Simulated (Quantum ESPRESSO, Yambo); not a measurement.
# AlP (F-43m): G0W0 with Yambo, start to end, part 2 of 3

Wanted: ground state, empty states, screening and self-energy for AlP (F-43m).

Quantum ESPRESSO 7.5 and Yambo 5.3.0; PBE and many-body steps on it, plane waves. Known limits of the many-body steps: not at the basis limit.

So far. Step 2 (Ground state): The gap is indirect, with the least direct gap 1.64 eV higher. Step 3 (Bands along the symmetry lines): The gap is 1.587 eV, as in the run before at this level.

## Step 4: Empty states on the mesh, 8×8×8 mesh, 174 bands

Level of this step: DFT, PBE, plane waves, norm-conserving pseudopotentials (Quantum ESPRESSO).

The sums over transitions need many empty states on a uniform mesh; this step solves for them.

pw.in

```
&control
  calculation = 'nscf'
  prefix = 'x'
  outdir = 'o'
  pseudo_dir = 'pseudo'
/
&system
  ibrav = 0
  nat = 2
  ntyp = 2
  ecutwfc = 36.0
  nbnd = 174
  force_symmorphic = .true.
/
&electrons
  conv_thr = 1e-9
  electron_maxstep = 80
  diago_full_acc = .true.
  diago_thr_init = 5e-6
/
ATOMIC_SPECIES
  Al 26.982 Al.upf
  P 30.974 P.upf
CELL_PARAMETERS angstrom
  -0.0000000000 2.7364837130 2.7364837130
  2.7364837130 -0.0000000000 2.7364837130
  2.7364837130 2.7364837130 -0.0000000000
ATOMIC_POSITIONS crystal
  Al 0.0000000000 0.0000000000 0.0000000000
  P 0.7500000000 0.7500000000 0.7500000000
K_POINTS automatic
  8 8 8 0 0 0
```

Started as:

```
$ OMP_NUM_THREADS=1 mpirun -n 4 pw.x -nk 4 -in pw.in > pw.out
```

Log:

```text
[banner, memory and clock lines left out]
Program PWSCF v.7.5 starts

     Atomic positions and unit cell read from directory:
     o/x.save/

     Message from routine setup:
     using ibrav=0 with symmetry is DISCOURAGED, use correct ibrav instead

     G-vector sticks info

     bravais-lattice index     =            0
     lattice parameter (alat)  =       7.3132  a.u.
     unit-cell volume          =     276.5701 (a.u.)^3
     number of atoms/cell      =            2
     number of atomic types    =            2
     number of electrons       =         8.00
     number of Kohn-Sham states=          174
     kinetic-energy cutoff     =      36.0000  Ry
     charge density cutoff     =     144.0000  Ry
     Exchange-correlation= PBE
                           (   1   4   3   4   0   0   0)

     celldm(1)=   7.313188  celldm(2)=   0.000000  celldm(3)=   0.000000
     celldm(4)=   0.000000  celldm(5)=   0.000000  celldm(6)=   0.000000

     crystal axes: (cart. coord. in units of alat)
               a(1) = (  -0.000000   0.707107   0.707107 )
               a(2) = (   0.707107  -0.000000   0.707107 )
               a(3) = (   0.707107   0.707107  -0.000000 )

     reciprocal axes: (cart. coord. in units 2 pi/alat)
               b(1) = ( -0.707107  0.707107  0.707107 )
               b(2) = (  0.707107 -0.707107  0.707107 )
               b(3) = (  0.707107  0.707107 -0.707107 )
     Pseudo is Norm-conserving + core correction, Zval =  3.0
     Generated using ONCVPSP code by D. R. Hamann
     Using radial grid of 1876 points,  6 beta functions with:
     Pseudo is Norm-conserving + core correction, Zval =  5.0
     Generated using ONCVPSP code by D. R. Hamann
     Using radial grid of 1298 points,  6 beta functions with:
     Al                3.00    26.98200     Al( 1.00)
     P                 5.00    30.97400     P ( 1.00)

     24 Sym. Ops. (no inversion) found

   Cartesian axes

     site n.     atom                  positions (alat units)
         1        Al     tau(   1) = (   0.0000000   0.0000000   0.0000000  )
         2        P      tau(   2) = (   1.0606602   1.0606602   1.0606602  )

     number of k points=    29
                       cart. coord. in units 2pi/alat
        k(    1) = (   0.0000000   0.0000000   0.0000000), wk =   0.0039062
        k(    2) = (   0.0883883   0.0883883  -0.0883883), wk =   0.0312500
        k(    3) = (   0.1767767   0.1767767  -0.1767767), wk =   0.0312500
[...]
[... 17 further rows ...]
        k(   28) = (  -0.7071068   0.1767767  -0.0000000), wk =   0.0468750
        k(   29) = (  -0.7071068   0.3535534   0.0000000), wk =   0.0234375

     Dense  grid:     7991 G-vectors     FFT dimensions: (  27,  27,  27)

     The potential is recalculated from file :
     o/x.save/charge-density

     Starting wfcs are    8 randomized atomic wfcs +  166 random wfcs

     Band Structure Calculation

     End of band structure calculation

          k = 0.0000 0.0000 0.0000 (   965 PWs)   bands (ev):

    -6.5001   4.9687   4.9687   4.9687   8.1917   9.5167   9.5167   9.5167
    13.7753  13.7753  15.2139  17.2057  17.2057  17.2057  21.1557  28.6538
    28.6538  28.6538  29.8577  29.8577  31.1334  31.1334  31.1334  35.1093
[...]
[... 10 further rows ...]
[...]
139.8251 142.6489 142.6489 142.6489 145.1895 145.1895

          k = 0.0884 0.0884-0.0884 (   986 PWs)   bands (ev):

[...]
[... 10 further rows ...]
[...]
139.1933 140.2355 141.3151 142.6152 143.9818 143.9818

          k = 0.1768 0.1768-0.1768 (   989 PWs)   bands (ev):

[...]
80.9918  81.1842  81.1842  81.2364  83.0287  83.0287  84.0674  84.8649
     [... 10 further rows ...]
   137.5777 138.5307 138.8053 138.8053 141.6791 141.6791 141.7287 143.3707
   143.3707 143.7761 144.1439 144.9480 144.9480 146.0154

          k = 0.2652 0.2652-0.2652 (  1008 PWs)   bands (ev):

     [... further k-points ...]

     highest occupied, lowest unoccupied level (ev):     4.9687    6.5562

     XML data file, pseudopotentials, collected wavefunctions
```

It took 14 s on 4 MPI ranks of Intel Xeon Platinum 8559C (Emerald Rapids), shared host; peak memory 0.28 GiB.

This step gave:

```
gap                                                           : 1.588 eV
k of the valence top                                          : 0, 0, 0
k of the conduction bottom                                    : 0, -0.5, -0.5
least direct gap                                              : 3.223 eV
k points computed                                             : 29
lowest point of the top converged band, above the valence top : 136.7876 eV
```

On this mesh the gap is 1.588 eV.

## Step 5: Conversion and set-up

This step: Yambo 5.3.0; conversion and set-up on PBE, plane waves, norm-conserving pseudopotentials.

The states are converted to the many-body program's format and the q mesh is built.

Started as:

```
$ (cd o/x.save; p2y > p2y.log; mv SAVE ../..); yambo > setup.log
```

Log:

```text
 Yambo, version 5.3.0

 [02] CORE Variables Setup
 =========================

  [02.01] Unit cells
  ==================

  Cell kind             :  FCC
  Atoms in the cell     :  Al  P
  number of Al atoms    :  1
  number of P  atoms    :  1

  List of atomic masses
  Mass of Al    :  26.98200
  Mass of P     :  30.97400

  List of atomic coordinates    : [cc]
  Al1       :  0.000000  0.000000  0.000000  order 1
  P1       :  7.756807  7.756807  7.756807  order 2

  Alat factors          :  5.171205  5.171205  5.171205 [a.u.]
  Direct lattice volume :  276.5701 [a.u.]
  Direct lattice vectors:  A[ 1 ]  A[ 2 ]  A[ 3 ]
   A[ 1 ]: -0.000000  1.000000  1.000000  [iru]
  -0.000000  5.171205  5.171205  [cc]
   A[ 2 ]:  1.000000 -0.000000  1.000000  [iru]
   5.171205 -0.000000  5.171205  [cc]
   A[ 3 ]:  1.000000  1.000000 -0.000000  [iru]
   5.171205  5.171205 -0.000000  [cc]

  Recip. lattice volume :  0.896880 [a.u.]
  Recip. lattice vectors:  B[ 1 ]  B[ 2 ]  B[ 3 ]
   B[ 1 ]: -0.500000  0.500000  0.500000  [iku]
  -0.607517  0.607517  0.607517  [cc]
   B[ 2 ]:  0.500000 -0.500000  0.500000  [iku]
   0.607517 -0.607517  0.607517  [cc]
   B[ 3 ]:  0.500000  0.500000 -0.500000  [iku]
   0.607517  0.607517 -0.607517  [cc]

  [02.02] Symmetries
  ==================

  Inversion symmetry    : yes
  Spatial inversion     : no
  Inversion index       :  25
  K-space Time-reversal : yes
  Magnetic symmetries   : no
  Time-reversal derived K-space symmetries:   25   48
  Group table correct   : yes
  Symmetries units      :  [cc]

   [S  1]:   1.0000      0.30801E-16  0.30801E-16  0.30801E-16   1.0000     -0.30801E-16 -0.30801E-16 -0.30801E-16   1.0000
   [S  2]:  -1.0000     -0.30801E-16  0.30801E-16 -0.30801E-16  -1.0000     -0.30801E-16  0.30801E-16  0.30801E-16   1.0000
   [S  3]:  -1.0000      0.30801E-16 -0.30801E-16 -0.30801E-16   1.0000      0.30801E-16  0.30801E-16 -0.30801E-16  -1.0000
[...]
[S  9]:  0.30801E-16   1.0000      0.30801E-16 -0.30801E-16  0.30801E-16   1.0000       1.0000     -0.30801E-16 -0.30801E-16
   [S 10]:  0.30801E-16  -1.0000     -0.30801E-16 -0.30801E-16 -0.30801E-16  -1.0000       1.0000      0.30801E-16  0.30801E-16
     [... 36 further rows ...]
   [S*47]:   1.0000      0.30801E-16 -0.30801E-16  0.30801E-16 -0.30801E-16  -1.0000     -0.30801E-16   1.0000      0.30801E-16
   [S*48]:   1.0000     -0.30801E-16  0.30801E-16  0.30801E-16  0.30801E-16   1.0000     -0.30801E-16  -1.0000     -0.30801E-16

  [02.03] Reciprocal space
  ========================

  nG shells         :  132
  nG charge         :   7991
  nG WFs            :  1395
  nC WFs            :  1036
  G-vecs. in first 13 shells:  [ Number ]
     1    9   15   27   51   59   65   89  113
   137  169  181  229
  ...
  Shell energy in first 13 shells:  [ mHa ]
[...]
WF components:  1012
  [... 14 further k-points ...]
  K [29]         [rlu]:  0.250000 -0.500000 -0.250000
         WF components:  1036

  [02.05] Energies & Occupations
  ==============================

  [X] === General ===
  [X] Electronic Temperature                        :  0.000000  0.000000 [eV K]
  [X] Bosonic    Temperature                        :  0.000000  0.000000 [eV K]
  [X] Finite Temperature mode                       : no
  [X] El. density                                   :  0.19520E+24 [cm-3]
  [X] Fermi Level                                   :  4.968675 [eV]

  [X] === Gaps and Widths ===
  [X] Conduction Band Min                           :  1.587504 [eV]
  [X] Valence Band Max                              :  0.000000 [eV]
  [X] Filled Bands                                  :   4
  [X] Empty Bands                                   :    5  174
  [X] Direct Gap                                    :  3.223039 [eV]
  [X] Direct Gap localized at k                     :  1
  [X] Indirect Gap                                  :  1.587504 [eV]
  [X] Indirect Gap between kpts                     :   1  21
  [X] Last valence band width                       :  2.793078 [eV]
  [X] 1st conduction band width                     :  2.732310 [eV]

  E @ K [ 1]:  [eV]
   -11.469     -0.79734E-11 -0.43186E-11   0.0000       3.2230       4.5480       4.5480       4.5480
  occ @ K [ 1]
   2.000000  2.000000  2.000000  2.000000  0.000000  0.000000  0.000000  0.000000
  E @ K [ 2]:  [eV]
  -11.29786  -1.22288  -0.14739  -0.14739   3.65738   4.82883   4.82883   5.05533
  occ @ K [ 2]
[...]
E @ K [ 3]:  [eV]
[...]
occ @ K [ 3]
[...]
E @ K [ 8]:  [eV]
[...]
occ @ K [ 8]
[...]
E @ K [ 9]:  [eV]
[...]
occ @ K [ 9]
[...]
E @ K [10]:  [eV]
[...]
occ @ K [10]
[...]
E @ K [11]:  [eV]
[...]
occ @ K [11]
[...]
E @ K [12]:  [eV]
[...]
occ @ K [12]
[...]
E @ K [13]:  [eV]
[...]
occ @ K [13]
[...]
E @ K [14]:  [eV]
[...]
occ @ K [14]
[...]
[... 14 further k-points ...]
  E @ K [29]:  [eV]
  -9.104891 -4.900861 -3.146782 -2.793078  4.319813  5.897974  6.141729  6.345667
  occ @ K [29]
   2.000000  2.000000  2.000000  2.000000  0.000000  0.000000  0.000000  0.000000

 [03] Transferred momenta grid and indexing
 ==========================================

 IBZ Q-points                                      :  29
 BZ  Q-points                                      :   512

 K/Q-points units:
 rlu = crystal or reduced units; cc = cartesian coordinates; iku = interal k-units

 Q [ 1]         [rlu]:  0.000000  0.000000  0.000000
 Q [ 2]         [rlu]: -0.90702E-17 -0.90702E-17  0.12500
 Q [ 3]         [rlu]: -0.18140E-16 -0.18140E-16  0.25000
[...]
Q [ 8]         [rlu]:  0.47031E-17  0.12500      0.37500
 Q [ 9]         [rlu]: -0.13333E-16  0.12500      0.50000
 Q [10]         [rlu]: -0.94062E-17  0.12500     -0.37500
     [... 17 further rows ...]
 Q [28]         [rlu]:  0.125000 -0.500000 -0.375000
 Q [29]         [rlu]:  0.250000 -0.500000 -0.250000

  [03.01] X indexes
  =================

   [03.01.01] Sigma indexes
   ========================

 [06] Game Over & Game summary
```

(Part 2 of 3 ends here.)

[Paths, hosts, dates, memory and timing lines, banners, echoed tables and standing remarks are left out of the program output.]

[Logs are printed without paths, hosts, clocks, repeated set-up lines and the standing remarks that a program may print on its own settings, such as how far it seeks lower states.]

[Runs of the session that timed out or met a known fault of the program may be left out.]

[Hosts, paths, dates, database ids (printed as entryN), source tags and the programs' standing remarks are cut or masked in the printed files.]
